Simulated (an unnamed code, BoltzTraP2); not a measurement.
# ThSeO: band edges against volume, part 2 of 3

Aim: follow the gap, extrema and masses of ThSeO with volume.

unnamed code; DFT LDA, scalar-relativistic, plane waves, PAW.

So far, gap on the ground-state mesh (eV): step 2 (the cell as tabulated) 0.726; step 3 (curvature at the band edges) 0.726.

**4. Another volume, V/V0 1.05**

Only what the input leaves free is relaxed, among it some of the cell's degrees of freedom.

The next volume of the series.

The cell differs from the one that the last finished run ended in (a 4.038 → 4.104 Å, b 4.038 → 4.104 Å, c 7.030 → 7.145 Å).

input.yaml

```yaml
crystal:
  lattice:
    - [4.1042084888, 0.0, 0.0]
    - [0.0, 4.1042084888, 0.0]
    - [0.0, 0.0, 7.1452663884]
  atoms:
    - { symbol: Th, position: [0.0, 0.5, 0.1853393609] }
    - { symbol: Th, position: [0.5, 0.0, 0.8146606391] }
    - { symbol: Se, position: [0.0, 0.5, 0.6384934241] }
    - { symbol: Se, position: [0.5, 0.0, 0.3615065759] }
    - { symbol: O, position: [0.0, 0.0, 0.0] }
    - { symbol: O, position: [0.5, 0.5, 0.0] }
kpoints:
  mp_grid: { grid: [8, 8, 4] }
hamiltonian:
  xc: lda
scf:
  occupations: { method: gaussian, width: 0.02 }
output:
  forces: true
  stress: true
  eigenvalues: true
relax:
  adjacent_minimum: "off"
  f_tol: 0.001
  max_steps: 60
  cell: { stress_tol: 0.02, fix: [volume] }
```

Run with:

```console
dft run input.yaml --threads 4 --pin off --max-ram 9216MiB --backend cpu --events-out ev --progress --plain --runs-dir out
```

Numbers of over 12 decimals in the logs are rounded to 6 here.

The program printed:

```text
[...]
Crystal: 6 atoms, lattice volume = 120.359 Å³
Basis set: ecut = 420 eV, 2359 PW (Γ)
Bands: 41, of which v1, the nominal top of the filled ones, is band 34 counted from 1 (33 counted from 0)
Symmetry: 16 space group operations
[...]
k-points: 45 of 256
[...]
cell:  # Å, volume = 120.3586 Å³
    - [4.039244, 0, 0.0]
    - [0, 4.039244, 0.0]
    - [0.0, 0.0, 7.376952]
  atoms:
    - { symbol: Th, position: [0, 0.5, 0.179232] }
    - { symbol: Th, position: [0.5, 0, 0.820768] }
    - { symbol: Se, position: [0, 0.5, 0.645952] }
    - { symbol: Se, position: [0.5, 0, 0.354048] }
    - { symbol: O, position: [0, 0, 0] }
    - { symbol: O, position: [0.5, 0.5, 0] }
[key lines of the parts left out:]
SCF converged after 5 iterations
Free energy (F): -37634.478481 eV
Fermi energy:    12.532736 eV
P = ⅓ Tr σ = -9.0355 GPa (-90.355 kbar)
```

Wall time 41 s (4 threads of Arm Neoverse V2, shared host); peak memory 0.58 GiB; 2.6 min of CPU time.

Relaxation path:

```
step  energy less that of the first step (eV)  largest force component (eV/Å)  pressure (GPa)  volume (Å³)
   1                                   0.0000                          0.4397          -11.32       120.36
   2                                   0.0035                          0.8223           -8.73       120.36
   3                                  -0.0272                          0.1277          -10.34       120.36
   4                                  -0.0376                          0.0576           -9.54       120.36
   5                                  -0.0385                          0.0357           -9.26       120.36
   6                                  -0.0385                          0.0055           -9.21       120.36
   7                                  -0.0385                          0.0001           -9.21       120.36
  8*                                  -0.0404                          0.0009           -9.19       120.36
   9                                  -0.0406                          0.0018           -9.06       120.36
  10                                  -0.0405                          0.0426           -8.98       120.36
  11                                  -0.0406                          0.0001           -9.04       120.36
 12*                                  -0.0407                          0.0001           -9.04       120.36
```

Relaxation steps marked * repeat the geometry before them on a plane-wave basis chosen anew for their cell, so energy and pressure can jump there. Relaxation steps 2, 10 were tried and not accepted.

Forces are held to the 16 operations that the run works with; a distortion that breaks them can't arise in this run.

```csv
"conventional cell, symmetrised",before,after,change
a (Å),4.104,4.039,-1.6 %
b (Å),4.104,4.039,-1.6 %
c (Å),7.145,7.377,+3.2 %
volume (Å³/atom),20.06,20.06,-0.0 %
```

The atoms that moved most (Å, as changes of fractional coordinates times the final cell):

```csv
atom,dx,dy,dz,length
Se3,0.000,0.000,0.055,0.055
Se4,0.000,0.000,-0.055,0.055
Th2,0.000,0.000,0.045,0.045
Th1,0.000,0.000,-0.045,0.045
```

The relaxed structure:

```xyz
6
Lattice="4.0392 0.0000 0.0000 0.0000 4.0392 0.0000 0.0000 0.0000 7.3770" Properties=species:S:1:pos:R:3 pbc="T T T"
Th    0.0000    2.0196    1.3222
Th    2.0196    0.0000    6.0548
Se    0.0000    2.0196    4.7652
Se    2.0196    0.0000    2.6118
O     0.0000    0.0000    0.0000
O     2.0196    2.0196    0.0000
```

The relaxation ends with a largest force component of 8.4e-5 eV/Å.

**5. Bands over the whole zone, V/V0 1.05**

A mesh of 10×10×6 points at fixed density shows where the extrema lie and feeds the interpolation.

input.yaml

```yaml
crystal:
  lattice:
    - [4.0392444763, 0.0, 0.0]
    - [0.0, 4.0392444763, 0.0]
    - [0.0, 0.0, 7.3769522748]
  atoms:
    - { symbol: Th, position: [0.0, 0.5, 0.1792321252] }
    - { symbol: Th, position: [0.5, 0.0, 0.8207678748] }
    - { symbol: Se, position: [0.0, 0.5, 0.6459523473] }
    - { symbol: Se, position: [0.5, 0.0, 0.3540476527] }
    - { symbol: O, position: [0.0, 0.0, 0.0] }
    - { symbol: O, position: [0.5, 0.5, 0.0] }
kpoints:
  mp_grid: { grid: [8, 8, 4] }
  band_path:
    path:
      - [[0.0, 0.0, 0.0], [0.0, 0.5, 0.0], [0.5, 0.5, 0.0], [0.0, 0.0, 0.0], [0.0, 0.0, 0.5], [0.0, 0.5, 0.5], [0.5, 0.5, 0.5], [0.0, 0.0, 0.5]]
      - [[0.0, 0.5, 0.0], [0.0, 0.5, 0.5]]
      - [[0.5, 0.5, 0.0], [0.5, 0.5, 0.5]]
    npoints: 8
hamiltonian:
  xc: lda
scf:
  occupations: { method: gaussian, width: 0.01 }
  n_extra_bands: 12
output:
  eigenvalues: true
  boltztrap: { nscf_kmesh: [10, 10, 6] }
checkpoint:
  read: start.run
  write: ck
  compress: false
  write_wavefunctions: false
  write_every: 100000
```

The program printed:

```text
[...]
Crystal: 6 atoms, lattice volume = 120.359 Å³
Basis set: ecut = 420 eV, 2377 PW (Γ)
Bands: 46, of which v1, the nominal top of the filled ones, is band 34 counted from 1 (33 counted from 0)
Symmetry: 16 space group operations
[...]
k-points: 45 of 256
[...]
SCF iter   2: F=-37634.478481 eV  HF=-37634.478481 eV  |F-HF|=6.18e-10  |Δ(HF+E_count)|=   4.47e-8  Δρ=4.32e-7  dr2=3.68e-10  ethr=1.00e-12  ⟨swp⟩=7.0  Hψ=8728  notcnv=0
SCF 1 converged in 2 iterations: F = -37634.478481 eV  dr2 = 3.68e-10
[...]
SCF converged after 2 iterations
Free energy (F): -37634.478481 eV
[...]
Internal energy: -37634.478481 eV  (E = F + TS)
E sigma→0 (E₀):  -37634.478481 eV
Fermi energy:    12.532625 eV
[...]
--- Band table (eV; the first three rows and the last of 45) ---
  k-point 0: bands = [... 30 lower, 10.5217, 12.0366, 12.0757, 12.0757, 12.9895, 13.8919, 14.3570, 14.5434, ... 8 higher]
  k-point 1: bands = [... 30 lower, 10.6709, 11.5192, 11.8892, 11.8892, 13.1115, 13.7754, 14.3603, 14.7095, ... 8 higher]
  k-point 2: bands = [... 30 lower, 10.8739, 10.8761, 11.6512, 11.6512, 13.3224, 13.5694, 14.3638, 14.8888, ... 8 higher]
  k-point 44: bands = [... 30 lower, 10.6181, 10.6181, 10.6988, 10.6988, 14.4474, 14.4474, 14.6845, 14.6845, ... 8 higher]
```

The job ended after 7.9 s (4 threads; peak memory 0.55 GiB; 30 s of CPU time).

Numbers from this step:

```yaml
gap_on_the_ground_state_mesh: 0.9138 eV
direct_gap_on_the_ground_state_mesh: 0.9138 eV
```

The electronic bands at the labelled points (eV, zero at the Fermi level of the run; v1 is the highest filled band, c1 the lowest empty one):

```csv
point,v4,v3,v2,v1,c1,c2,c3,c4
Γ,-2.01,-0.50,-0.46,-0.46,0.46,1.36,1.82,2.01
halfway,-2.21,-1.96,-1.16,-0.89,1.32,1.79,2.12,2.17
X,-2.06,-2.06,-1.57,-1.57,1.70,1.70,2.34,2.34
halfway,-1.96,-1.96,-1.59,-1.59,1.85,1.85,2.06,2.06
M,-2.26,-2.26,-1.95,-1.95,1.78,1.78,2.22,2.22
halfway,-2.04,-1.98,-1.39,-1.33,1.72,2.01,2.11,2.25
Γ,-2.01,-0.50,-0.46,-0.46,0.46,1.36,1.82,2.01
halfway,-1.86,-1.01,-0.64,-0.64,0.58,1.24,1.83,2.18
Z,-1.66,-1.66,-0.88,-0.88,0.79,1.04,1.83,2.36
halfway,-1.80,-1.51,-1.28,-0.72,1.50,1.68,2.13,2.14
R,-1.97,-1.97,-1.40,-1.40,1.85,1.85,2.32,2.32
halfway,-2.06,-2.06,-1.80,-1.80,1.96,1.96,2.09,2.09
A,-1.92,-1.92,-1.83,-1.83,1.92,1.92,2.15,2.15
halfway,-2.68,-1.61,-1.44,-1.14,1.82,2.04,2.07,2.12
Z,-1.66,-1.66,-0.88,-0.88,0.79,1.04,1.83,2.36
jump to X,-2.06,-2.06,-1.57,-1.57,1.70,1.70,2.34,2.34
halfway,-2.02,-2.02,-1.48,-1.48,1.79,1.79,2.31,2.31
R,-1.97,-1.97,-1.40,-1.40,1.85,1.85,2.32,2.32
jump to M,-2.26,-2.26,-1.95,-1.95,1.78,1.78,2.22,2.22
halfway,-2.04,-2.04,-1.93,-1.93,1.84,1.84,2.19,2.19
A,-1.92,-1.92,-1.83,-1.83,1.92,1.92,2.15,2.15
```

On this path the gap is direct, 0.91 eV, with the valence top at Γ and the conduction bottom at Γ.

**6. Effective masses, V/V0 1.05**

input.yaml, the sections that differ from step 5:

```yaml
kpoints:
  mp_grid: { grid: [8, 8, 4] }
output:
  eigenvalues: true
  eigenstates:
    kpoints:
      - [0.0, 0.0, 0.0]
      - [0.005142926, 0.0, 0.0]
      - [0.0, 0.005142926, 0.0]
      - [0.0, 0.0, 0.009392627]
      - [0.003636598, 0.003636598, 0.0]
      - [0.003636598, -0.003636598, 0.0]
      - [0.003636598, 0.0, 0.00664159]
      - [0.003636598, 0.0, -0.00664159]
      [... 98 more points cut here ...]
# crystal, hamiltonian, scf, checkpoint: as in step 5
```

The program printed:

```text
[...]
Crystal: 6 atoms, lattice volume = 120.359 Å³
Basis set: ecut = 420 eV, 2377 PW (Γ)
Bands: 46, of which v1, the nominal top of the filled ones, is band 34 counted from 1 (33 counted from 0)
Symmetry: 16 space group operations
[...]
k-points: 45 of 256
[...]
--- Band table (eV; the first three rows and the last of 45) ---
  k-point 0: bands = [... 30 lower, 10.5217, 12.0366, 12.0757, 12.0757, 12.9895, 13.8919, 14.3570, 14.5434, ... 8 higher]
  k-point 1: bands = [... 30 lower, 10.6709, 11.5192, 11.8892, 11.8892, 13.1115, 13.7754, 14.3603, 14.7095, ... 8 higher]
  k-point 2: bands = [... 30 lower, 10.8739, 10.8761, 11.6512, 11.6512, 13.3224, 13.5694, 14.3638, 14.8888, ... 8 higher]
  k-point 44: bands = [... 30 lower, 10.6181, 10.6181, 10.6988, 10.6988, 14.4474, 14.4474, 14.6845, 14.6845, ... 8 higher]
[key lines of the parts left out:]
SCF converged after 2 iterations
Free energy (F): -37634.478481 eV
Fermi energy:    12.532625 eV
```

Elapsed: 6.9 s, on 4 threads; peak memory 0.59 GiB; 26 s of CPU time.

At V/V0 = 1.05 the gap is 0.91 eV, from Γ to Γ, against 0.73 eV (Γ to Γ) at 1.

**7. Another volume, V/V0 1.025**

The next volume of the series.

The cell differs from the one that the last finished run ended in (a 4.039 → 4.071 Å, b 4.039 → 4.071 Å, c 7.377 → 7.088 Å).

input.yaml

```yaml
crystal:
  lattice:
    - [4.0713734143, 0.0, 0.0]
    - [0.0, 4.0713734143, 0.0]
    - [0.0, 0.0, 7.0881018084]
  atoms:
    - { symbol: Th, position: [0.0, 0.5, 0.1853393609] }
    - { symbol: Th, position: [0.5, 0.0, 0.8146606391] }
    - { symbol: Se, position: [0.0, 0.5, 0.6384934241] }
    - { symbol: Se, position: [0.5, 0.0, 0.3615065759] }
    - { symbol: O, position: [0.0, 0.0, 0.0] }
    - { symbol: O, position: [0.5, 0.5, 0.0] }
kpoints:
  mp_grid: { grid: [8, 8, 4] }
hamiltonian:
  xc: lda
scf:
  occupations: { method: gaussian, width: 0.02 }
output:
  forces: true
  stress: true
  eigenvalues: true
  write_density: true
  write_potential: true
  elf: true
  volumetric_format: npy
relax:
  adjacent_minimum: "off"
  f_tol: 0.001
  max_steps: 60
  cell: { stress_tol: 0.02, fix: [volume] }
```

The program printed:

```text
[...]
Crystal: 6 atoms, lattice volume = 117.493 Å³
Basis set: ecut = 420 eV, 2327 PW (Γ)
Bands: 41, of which v1, the nominal top of the filled ones, is band 34 counted from 1 (33 counted from 0)
Symmetry: 16 space group operations
[...]
k-points: 45 of 256
[...]
--- Relaxed structure (7 steps of the walk, 7 accepted, 2 SCFs on fresh bases) ---
[...]
cell:  # Å, volume = 117.4930 Å³
    - [4.037953, 0, 0]
    - [0, 4.037953, 0]
    - [0, 0, 7.205916]
  atoms:
    - { symbol: Th, position: [0, 0.5, 0.182747] }
    - { symbol: Th, position: [0.5, 0, 0.817253] }
    - { symbol: Se, position: [0, 0.5, 0.641000] }
    - { symbol: Se, position: [0.5, 0, 0.359000] }
    - { symbol: O, position: [0, 0, 0] }
    - { symbol: O, position: [0.5, 0.5, 0] }
[key lines of the parts left out:]
SCF converged after 6 iterations
Free energy (F): -37634.630787 eV
Fermi energy:    12.957188 eV
P = ⅓ Tr σ = -7.7654 GPa (-77.654 kbar)
```

Wall time 32 s (4 threads); peak memory 0.58 GiB.

The steps of the relaxation:

```
step  energy less that of the first step (eV)  largest force component (eV/Å)  pressure (GPa)  volume (Å³)
   1                                   0.0000                          0.2305           -8.72       117.49
   2                                  -0.0035                          0.4125           -7.36       117.49
   3                                  -0.0070                          0.1674           -7.47       117.49
   4                                  -0.0126                          0.0142           -7.76       117.49
   5                                  -0.0126                          0.0021           -7.80       117.49
   6                                  -0.0126                          0.0000           -7.81       117.49
  7*                                  -0.0131                          0.0002           -7.80       117.49
   8                                  -0.0131                          0.0008           -7.77       117.49
  9*                                  -0.0132                          0.0008           -7.77       117.49
```

Relaxation steps marked * repeat the geometry before them on a plane-wave basis chosen anew for their cell, so energy and pressure can jump there.

The run keeps the 16 symmetry operations that it works with, so distortions that break them were not tested.

```
conventional cell, symmetrised  before  after  change
                         a (Å)   4.071  4.038  -0.8 %
                         b (Å)   4.071  4.038  -0.8 %
                         c (Å)   7.088  7.206  +1.7 %
              volume (Å³/atom)   19.58  19.58  +0.0 %
```

The atoms that moved most (Å, as changes of fractional coordinates times the final cell):

```csv
atom,dx,dy,dz,length
Th1,0.000,0.000,-0.019,0.019
Th2,0.000,0.000,0.019,0.019
Se3,0.000,0.000,0.018,0.018
Se4,0.000,0.000,-0.018,0.018
```

The relaxed structure:

```cif
data_structure
_symmetry_space_group_name_H-M 'P 1'
_symmetry_Int_Tables_number 1
_cell_length_a 4.0380
_cell_length_b 4.0380
_cell_length_c 7.2059
_cell_angle_alpha 90.000
_cell_angle_beta 90.000
_cell_angle_gamma 90.000
_cell_volume 117.49
loop_
_atom_site_label
_atom_site_type_symbol
_atom_site_fract_x
_atom_site_fract_y
_atom_site_fract_z
_atom_site_occupancy
Th1 Th 0.00000 0.50000 0.18275 1
Th2 Th 0.50000 0.00000 0.81725 1
Se3 Se 0.00000 0.50000 0.64100 1
Se4 Se 0.50000 0.00000 0.35900 1
O5 O 0.00000 0.00000 0.00000 1
O6 O 0.50000 0.50000 0.00000 1
```

The relaxation ends with a largest force component of 7.5e-4 eV/Å.

**8. Band mesh and path, V/V0 1.025**

input.yaml

```yaml
crystal:
  lattice:
    - [4.0379533973, 0.0, 0.0]
    - [0.0, 4.0379533973, 0.0]
    - [0.0, 0.0, 7.2059163267]
  atoms:
    - { symbol: Th, position: [0.0, 0.5, 0.1827471691] }
    - { symbol: Th, position: [0.5, 0.0, 0.8172528309] }
    - { symbol: Se, position: [0.0, 0.5, 0.6410001389] }
    - { symbol: Se, position: [0.5, 0.0, 0.3589998611] }
    - { symbol: O, position: [0.0, 0.0, 0.0] }
    - { symbol: O, position: [0.5, 0.5, 0.0] }
kpoints:
  mp_grid: { grid: [8, 8, 4] }
  band_path:
    path:
      - [[0.0, 0.0, 0.0], [0.0, 0.5, 0.0], [0.5, 0.5, 0.0], [0.0, 0.0, 0.0], [0.0, 0.0, 0.5], [0.0, 0.5, 0.5], [0.5, 0.5, 0.5], [0.0, 0.0, 0.5]]
      - [[0.0, 0.5, 0.0], [0.0, 0.5, 0.5]]
      - [[0.5, 0.5, 0.0], [0.5, 0.5, 0.5]]
    npoints: 8
hamiltonian:
  xc: lda
scf:
  occupations: { method: gaussian, width: 0.01 }
  n_extra_bands: 12
output:
  eigenvalues: true
  boltztrap: { nscf_kmesh: [10, 10, 6] }
checkpoint:
  read: start.run
  write: ck
  compress: false
  write_wavefunctions: false
  write_every: 100000
```

The program printed:

```text
[...]
Crystal: 6 atoms, lattice volume = 117.493 Å³
Basis set: ecut = 420 eV, 2329 PW (Γ)
Bands: 46, of which v1, the nominal top of the filled ones, is band 34 counted from 1 (33 counted from 0)
Symmetry: 16 space group operations
[...]
k-points: 45 of 256
[...]
--- Band table (eV; the first three rows and the last of 45) ---
  k-point 0: bands = [... 30 lower, 10.7722, 12.3820, 12.5529, 12.5529, 13.3611, 14.3715, 14.8075, 15.0707, ... 8 higher]
  k-point 1: bands = [... 30 lower, 10.9354, 11.8539, 12.3531, 12.3531, 13.5059, 14.2339, 14.8116, 15.2033, ... 8 higher]
  k-point 2: bands = [... 30 lower, 11.1469, 11.1837, 12.1064, 12.1064, 13.7868, 13.9592, 14.8159, 15.3294, ... 8 higher]
  k-point 44: bands = [... 30 lower, 11.0643, 11.0643, 11.1570, 11.1570, 14.9258, 14.9258, 15.1385, 15.1385, ... 8 higher]
[key lines of the parts left out:]
SCF converged after 2 iterations
Free energy (F): -37634.630787 eV
Fermi energy:    12.957061 eV
```

Elapsed: 7.9 s, on 4 threads; peak memory 0.54 GiB; 30 s of CPU time.

**9. Curvature at the band edges, V/V0 1.025**

input.yaml, the sections that differ from step 8:

```yaml
kpoints:
  mp_grid: { grid: [8, 8, 4] }
output:
  eigenvalues: true
  eigenstates:
    kpoints:
      - [0.0, 0.0, 0.0]
      - [0.005141282, 0.0, 0.0]
      - [0.0, 0.005141282, 0.0]
      - [0.0, 0.0, 0.009174858]
      - [0.003635435, 0.003635435, 0.0]
      - [0.003635435, -0.003635435, 0.0]
      - [0.003635435, 0.0, 0.006487604]
      - [0.003635435, 0.0, -0.006487604]
      [... 98 more points cut here ...]
# crystal, hamiltonian, scf, checkpoint: as in step 8
```

The program printed:

```text
[...]
Crystal: 6 atoms, lattice volume = 117.493 Å³
Basis set: ecut = 420 eV, 2329 PW (Γ)
Bands: 46, of which v1, the nominal top of the filled ones, is band 34 counted from 1 (33 counted from 0)
Symmetry: 16 space group operations
[...]
k-points: 45 of 256
[...]
--- Band table (eV; the first three rows and the last of 45) ---
  k-point 0: bands = [... 30 lower, 10.7722, 12.3820, 12.5529, 12.5529, 13.3611, 14.3715, 14.8075, 15.0707, ... 8 higher]
  k-point 1: bands = [... 30 lower, 10.9354, 11.8539, 12.3531, 12.3531, 13.5059, 14.2339, 14.8116, 15.2033, ... 8 higher]
  k-point 2: bands = [... 30 lower, 11.1469, 11.1837, 12.1064, 12.1064, 13.7868, 13.9592, 14.8159, 15.3294, ... 8 higher]
  k-point 44: bands = [... 30 lower, 11.0643, 11.0643, 11.1570, 11.1570, 14.9258, 14.9258, 15.1385, 15.1385, ... 8 higher]
[key lines of the parts left out:]
SCF converged after 2 iterations
Free energy (F): -37634.630787 eV
Fermi energy:    12.957061 eV
```

It took 7.2 s on 4 threads; peak memory 0.59 GiB.

At V/V0 = 1.025 the gap is 0.81 eV, from Γ to Γ, against 0.91 eV (Γ to Γ) at 1.05.

(Continued in part 3 of 3.)

[Launcher and loader lines and one remark on files are left out of these logs.]

[Logs are printed without paths, hosts, clocks, repeated set-up lines and the standing remarks that a program may print on its own settings, such as how far it seeks lower states.]

[Hosts, paths, dates, database ids (printed as entryN), source tags and the programs' standing remarks are cut or masked in the printed files.]
